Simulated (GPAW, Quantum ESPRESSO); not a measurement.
The Cu L₃ edge of atom 1 in Cu2O (Cuprite, Pn-3m), with 2 O at 1.84 Å (linear, site symmetry -3m), was computed in 2 ways: full core hole (charged cell) and no core hole. Program and functional: GPAW, PBE, Gaussian full width 0.9 eV up to 4 eV, rising linearly to 3.5 eV at 25 eV; cells of 6 and 24 atoms (the run without a hole in the smaller).

Each run is counted from its own lowest empty level or Fermi level and scaled to a mean of 1 over its first 20 eV.

```tsv
E (eV)	run 1	run 2
-2.0	0.00	0.00
-1.4	0.00	0.00
-0.8	0.01	0.01
-0.2	0.22	0.17
0.4	1.26	0.85
1.0	1.82	1.94
1.6	1.31	3.15
2.2	1.00	2.67
2.8	0.79	2.06
3.4	0.81	1.49
4.0	0.78	1.29
4.6	0.98	1.31
5.2	0.93	0.95
5.8	0.66	0.50
6.4	0.84	0.90
7.0	0.82	1.20
7.6	0.65	0.79
8.2	0.67	0.48
8.8	0.70	0.46
9.4	0.68	0.50
10.0	0.63	0.49
10.6	0.62	0.54
11.2	0.74	0.68
11.8	1.02	0.83
12.4	1.31	0.90
13.0	1.42	0.89
13.6	1.35	0.84
14.2	1.20	0.79
14.8	1.03	0.74
15.4	0.92	0.69
16.0	0.90	0.64
16.6	0.96	0.61
17.2	1.05	0.64
17.8	1.15	0.71
18.4	1.24	0.79
19.0	1.33	0.86
19.6	1.46	0.91
20.2	1.63	0.96
20.8	1.83	1.04
21.4	2.01	1.16
22.0	2.12	1.31
22.6	2.13	1.41
23.2	2.06	1.44
23.8	1.94	1.39
24.4	1.79	1.30
25.0	1.64	1.20
25.6	1.53	1.14
26.2	1.47	1.09
26.8	1.45	1.04
27.4	1.44	0.99
28.0	1.42	0.94
28.6	1.38	0.89
29.2	1.32	0.86
29.8	1.26	0.85
30.4	1.22	0.86
31.0	1.22	0.87
31.6	1.24	0.87
```

The database entry behind the starting cell differs from later determinations by our own check (0.1 to 0.3 % short, probably kX units), so it need not match the best structure at ambient conditions.

**Question.** Which run is which?

Run 1: full core hole (charged cell) (area from −2 to 6 eV 6.3, main maxima 0.9 eV (1.85), 4.9 eV (1.03), 13.0 eV (1.42) and 22.4 eV (2.14)). Run 2: no core hole (area from −2 to 6 eV 9.8, main maxima 1.7 eV (3.22), 6.9 eV (1.21), 12.5 eV (0.90) and 23.1 eV (1.44)). With each curve scaled to its own mean, the area from −2 to 6 eV with the hole is 6.3 against 9.8, and the centre of weight from −1 to 20 eV moves by +2.3 eV (first and strongest maxima below 20 eV: 1.7 eV (3.22), 6.9 eV (1.21) and 12.5 eV (0.90) without the hole, 0.9 eV (1.85), 4.9 eV (1.03) and 13.0 eV (1.42) with it): the weight at the onset falls.

Measured cost of the runs behind these results (GPAW, PBE, spin-polarised, Cu2O, cutoff 500 eV), all on 4 MPI ranks of Arm Neoverse V1, shared host:

| run | atoms | k-mesh | spectrum's k-mesh | empty bands | core hole | wall time |
| --- | --- | --- | --- | --- | --- | --- |
| SCF | 6 | 6×6×6 | – | – | – | 36 s |
| core-level spectrum | 6 | 6×6×6 | 4×4×4 | 49 | – | 51 s |
| core-level spectrum | 24 | 3×3×3 | 3×3×3 | 186 | FCH | 12 min |

[Banner, clock and machine lines of the logs are left out without a mark of their own.]

[Logs are printed without paths, hosts, clocks, repeated set-up lines and the standing remarks that a program may print on its own settings, such as how far it seeks lower states.]

[Hosts, paths, dates, database ids (printed as entryN), source tags and the programs' standing remarks are cut or masked in the printed files.]

[Lists of maxima count a maximum above −3 eV only where it reaches 4 % of the highest in the window and stands out from its surroundings by 2 % of it (1.5 % where it reaches 55 %); shoulders and weaker maxima are passed over, and of the rest the first, up to two pre-edge ones and the few strongest are named.]

[This study's Quantum ESPRESSO runs used version 7.5.]
